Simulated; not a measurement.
**Bands, cutoff and cost in G0W0 for HfS3 (layers cut from the bulk crystal)**

Aim: see how the G0W0 gap of HfS3 (layers cut from the bulk crystal) on PBEsol moves with empty bands and screening cutoff, and what each rung costs.

Main program and level: unnamed code; G0W0 on PBEsol, plane waves, PAW; PAW set soft_1.

This is a report of a sequence of runs, with most program output left out.

### 1. The structure

The cell holds 8 atoms: 6 S and 2 Hf. Cell: a = 4.992 Å, b = 3.539 Å, c = 34.800 Å, α = 90.0°, β = 90.0°, γ = 90.0°. It derives from HfS3. Vacuum lies along c.

The structure was relaxed with PBEsol-D3(BJ). The runs that relaxed it are not among those shown. Spin-orbit coupling is left out unless a step names it. The Coulomb interaction is cut off across the vacuum.

### 2. 69 empty bands, screening to 13.5 eV

Now the one-shot GW correction: screening in the RPA, then the self-energy of the levels asked for. This step takes PAW set soft_1 files.

Contents of input.yaml:

```yaml
crystal:
  lattice:
    - [4.9917651798, 0.0, 0.0]
    - [0.0, 3.5386691292, 0.0]
    - [0.0, 0.0, 34.8]
  atoms:
    - { symbol: S, position: [0.4648247669, 0.75, 0.4163416915] }
    - { symbol: S, position: [0.8839803999, 0.75, 0.4163493427] }
    - { symbol: Hf, position: [0.6743789987, 0.25, 0.4605706274] }
    - { symbol: S, position: [0.1743810998, 0.25, 0.4861492344] }
    - { symbol: S, position: [0.6743778502, 0.75, 0.5138507656] }
    - { symbol: Hf, position: [0.1743799513, 0.75, 0.5394293726] }
    - { symbol: S, position: [0.9647785501, 0.25, 0.5836506573] }
    - { symbol: S, position: [0.3839341831, 0.25, 0.5836583085] }
  periodic: [true, true, false]
kpoints:
  mp_grid: { grid: [4, 4, 1] }
hamiltonian:
  xc: pbesol
  pseudopotentials: { kind: paw, paw: { folder: soft_1 }, xc_functional: pbe }
scf:
  occupations: { method: fixed }
gw:
  n_empty_bands: 69
  ecut_chi: 13.5
  qp_bands: [v2, c2]
  qp_kpoints: band_edges
  screening: { model: contour_deformation }
```

The run is started by

```bash
dft run input.yaml --threads 4 --pin off --max-ram 17510MiB --backend cpu --events-out ev --progress --plain --runs-dir out
```

Elapsed: 38 s, on 4 threads of Intel Xeon 6975P-C (Granite Rapids), shared host; peak memory 1.3 GiB.

This step gave:

```
bands summed                                 : 113
plane waves in the screening matrix          : 65
q-points in the mesh                         : 16
G0W0 gap on the mesh                         : 2.123 eV
k of the valence top                         : 0.25, 0, 0
k of the conduction bottom                   : 0, 0, 0
starting gap on the mesh                     : 0.8720 eV
Z at the valence top                         : 0.7787
Z at the conduction bottom                   : 0.7848
least direct G0W0 gap on the computed points : 2.202 eV
```

The gap on the mesh goes from 0.87 eV to 2.12 eV, a correction of +1.25 eV. Between the two edge states, bare exchange in place of the xc potential would open the gap by 7.05 eV, and correlation takes back 5.80 eV.

### 3. 195 empty bands, screening to 27 eV

Another rung: the empty bands reach about as high as the screening cutoff, so the two stay in balance.

Edit input.yaml of step 2 so:

```diff
@@ -23,4 +23,4 @@
 gw:
-  n_empty_bands: 69
-  ecut_chi: 13.5
+  n_empty_bands: 195
+  ecut_chi: 27.0
   qp_bands: [v2, c2]
```

Elapsed: 55 s, on 4 threads; peak memory 2.1 GiB.

This step gave:

```yaml
bands_summed: 239
plane_waves_in_the_screening_matrix: 207
q_points_in_the_mesh: 16
g0w0_gap_on_the_mesh: 1.953 eV
k_of_the_valence_top: 0.25, 0, 0
k_of_the_conduction_bottom: 0, 0, 0
starting_gap_on_the_mesh: 0.8720 eV
z_at_the_valence_top: 0.7590
z_at_the_conduction_bottom: 0.7714
least_direct_g0w0_gap_on_the_computed_points: 2.009 eV
```

Against the run with 4×4×1 mesh, 69 empty bands, screening to 13.5 eV, PAW set soft_1 files, the gap moves by −0.17 eV.

### 4. 421 empty bands, screening to 45 eV

Edit input.yaml of step 3 so:

```diff
@@ -22,5 +22,6 @@
   occupations: { method: fixed }
+  convergence: { dr2_threshold: 1.0e-10 }
 gw:
-  n_empty_bands: 195
-  ecut_chi: 27.0
+  n_empty_bands: 421
+  ecut_chi: 45.0
   qp_bands: [v2, c2]
```

Elapsed: 2.1 min, on 4 threads; peak memory 4 GiB; 7.8 min of CPU time.

Numbers from this step:

| Property | Result |
| --- | --- |
| bands summed | 465 |
| plane waves in the screening matrix | 409 |
| G0W0 gap on the mesh | 1.949 eV |
| k of the valence top | 0.25, 0, 0 |
| k of the conduction bottom | 0, 0, 0 |
| starting gap on the mesh | 0.8720 eV |
| least direct G0W0 gap on the computed points | 2.003 eV |

Against the run with 4×4×1 mesh, 195 empty bands, screening to 27 eV, PAW set soft_1 files, the gap moves by −0.005 eV.

### 5. 774 empty bands, screening to 67.5 eV

Edit input.yaml of step 4 so:

```diff
@@ -22,6 +22,5 @@
   occupations: { method: fixed }
-  convergence: { dr2_threshold: 1.0e-10 }
 gw:
-  n_empty_bands: 421
-  ecut_chi: 45.0
+  n_empty_bands: 774
+  ecut_chi: 67.5
   qp_bands: [v2, c2]
```

Elapsed: 6.9 min, on 4 threads; peak memory 7.5 GiB; 26 min of CPU time.

This step gave:

| Property | Result |
| --- | --- |
| bands summed | 818 |
| plane waves in the screening matrix | 781 |
| G0W0 gap on the mesh | 2.012 eV |
| k of the valence top | 0.25, 0, 0 |
| k of the conduction bottom | 0, 0, 0 |
| starting gap on the mesh | 0.8720 eV |
| least direct G0W0 gap on the computed points | 2.069 eV |

Against the run with 4×4×1 mesh, 421 empty bands, screening to 45 eV, PAW set soft_1 files, the gap moves by +0.06 eV.

### 6. Changing the k mesh: 2×4×1 mesh, 195 empty bands, screening to 27 eV, PAW set soft_1 files

Only the mesh changes. It samples the long-range screening, which converges on its own terms. Bands and cutoff differ from the step before, so it is read against an earlier run that matches them.

Edit input.yaml of step 5 so:

```diff
@@ -16,3 +16,3 @@
 kpoints:
-  mp_grid: { grid: [4, 4, 1] }
+  mp_grid: { grid: [2, 4, 1] }
 hamiltonian:
@@ -23,4 +23,4 @@
 gw:
-  n_empty_bands: 774
-  ecut_chi: 67.5
+  n_empty_bands: 195
+  ecut_chi: 27.0
   qp_bands: [v2, c2]
```

Elapsed: 28 s, on 4 threads; peak memory 2.1 GiB; 1.8 min of CPU time.

This step gave:

- bands summed: 239
- plane waves in the screening matrix: 207
- G0W0 gap on the mesh: 1.907 eV
- k of the valence top: 0, 0, 0
- k of the conduction bottom: 0, 0, 0
- starting gap on the mesh: 0.9619 eV
- least direct G0W0 gap on the computed points: 1.907 eV

Against the run with 4×4×1 mesh, 195 empty bands, screening to 27 eV, PAW set soft_1 files, the gap moves by −0.05 eV, while the start moved by +0.09 eV. A band edge is found at another k point on this mesh.

### 7. Changing the k mesh: 2×2×1 mesh, 195 empty bands, screening to 27 eV, PAW set soft_1 files

Edit input.yaml of step 6 so:

```diff
@@ -16,3 +16,3 @@
 kpoints:
-  mp_grid: { grid: [2, 4, 1] }
+  mp_grid: { grid: [2, 2, 1] }
 hamiltonian:
```

Elapsed: 14 s, on 4 threads; peak memory 2 GiB; 51 s of CPU time.

Numbers from this step:

```
bands summed                                 : 239
plane waves in the screening matrix          : 207
G0W0 gap on the mesh                         : 1.547 eV
k of the valence top                         : 0, 0, 0
k of the conduction bottom                   : 0, 0, 0
starting gap on the mesh                     : 0.8984 eV
least direct G0W0 gap on the computed points : 1.547 eV
```

Against the run with 2×4×1 mesh, 195 empty bands, screening to 27 eV, PAW set soft_1 files, the gap moves by −0.36 eV, while the start moved by −0.06 eV.

### 8. Changing the k mesh: 4×8×1 mesh, 195 empty bands, screening to 27 eV, PAW set soft_1 files

Edit input.yaml of step 7 so:

```diff
@@ -16,3 +16,3 @@
 kpoints:
-  mp_grid: { grid: [2, 2, 1] }
+  mp_grid: { grid: [4, 8, 1] }
 hamiltonian:
```

The job ended after 2.1 min (4 threads; peak memory 2.4 GiB; 8.1 min of CPU time).

Numbers from this step:

```yaml
bands_summed: 239
plane_waves_in_the_screening_matrix: 207
g0w0_gap_on_the_mesh: 2.038 eV
k_of_the_valence_top: 0.25, 0, 0
k_of_the_conduction_bottom: 0, 0, 0
starting_gap_on_the_mesh: 0.8820 eV
least_direct_g0w0_gap_on_the_computed_points: 2.093 eV
```

Against the run with 2×2×1 mesh, 195 empty bands, screening to 27 eV, PAW set soft_1 files, the gap moves by +0.49 eV. A band edge is found at another k point on this mesh.

### 9. The runs together

Times are wall times on 4 threads of Intel Xeon 6975P-C (Granite Rapids), shared host, good to a factor of about two.

```tsv
mesh	files	frequency	bands summed	cutoff (eV)	start (eV)	G0W0 (eV)	time	host memory (GiB)
4×4×1	PAW set soft_1	contour deformation	113	13.5	0.872	2.123	38 s	1.3
4×4×1	PAW set soft_1	contour deformation	239	27	0.872	1.953	55 s	2.1
4×4×1	PAW set soft_1	contour deformation	465	45	0.872	1.949	2.1 min	4.0
4×4×1	PAW set soft_1	contour deformation	818	67.5	0.872	2.012	6.9 min	7.5
2×4×1	PAW set soft_1	contour deformation	239	27	0.962	1.907	28 s	2.1
2×2×1	PAW set soft_1	contour deformation	239	27	0.898	1.547	14 s	2.0
4×8×1	PAW set soft_1	contour deformation	239	27	0.882	2.038	2.1 min	2.4
```

The parts of the quasiparticle energy at the two band edges (eV; QP = start + Σx + Σc − Vxc):

```tsv
run	edge	start	Σx	Σc	Vxc	Z	QP
113 bands	valence top	-5.82	-18.79	2.53	-16.44	0.78	-5.63
113 bands	conduction bottom	-4.94	-9.46	-3.26	-14.16	0.78	-3.51
239 bands	valence top	-5.82	-18.79	2.38	-16.44	0.76	-5.78
239 bands	conduction bottom	-4.94	-9.46	-3.59	-14.16	0.77	-3.83
465 bands	valence top	-5.82	-18.79	2.16	-16.44	0.75	-6.01
465 bands	conduction bottom	-4.94	-9.46	-3.82	-14.16	0.77	-4.06
818 bands	valence top	-5.82	-18.79	1.94	-16.44	0.74	-6.22
818 bands	conduction bottom	-4.94	-9.46	-3.97	-14.16	0.76	-4.21
```

### 10. Outcome

| Property | Result |
| --- | --- |
| 113 bands, 13.5 eV | 2.123 eV |
| 239 bands, 27 eV | 1.953 eV |
| 465 bands, 45 eV | 1.949 eV |
| 818 bands, 67.5 eV | 2.012 eV |
| mesh and start | 4×4×1, PBEsol |

In words: From 113 to 818 bands the gap moves by −0.11 eV while the time grows 11-fold. Σc changes by −0.59 eV at the valence top and −0.70 eV at the conduction bottom, so the levels themselves move more than the gap between them. The gap turns back along the series, so no limit is drawn from it. On the 2×4×1 mesh in place of 4×4×1 the gap differs by −0.05 eV, of which +0.09 eV is already in the start. On the 2×2×1 mesh in place of 4×4×1 the gap differs by −0.41 eV, of which +0.03 eV is already in the start. On the 4×8×1 mesh in place of 4×4×1 the gap differs by +0.09 eV, of which +0.01 eV is already in the start. The mesh in the plane is coarse for a sheet; gap and any exciton binding can still move on denser ones. The many-body steps are scalar-relativistic: spin-orbit coupling is not in them.

[Paths, hosts, dates, memory and timing lines, banners, echoed tables and standing remarks are left out of the program output.]

[Logs are printed without paths, hosts, clocks, repeated set-up lines and the standing remarks that a program may print on its own settings, such as how far it seeks lower states.]

[Runs of the session that timed out or met a known fault of the program may be left out.]

[Cells called generated may have been cut or substituted from an entry of the Crystallography Open Database or the Materials Project.]

[Hosts, paths, dates, database ids (printed as entryN), source tags and the programs' standing remarks are cut or masked in the printed files.]
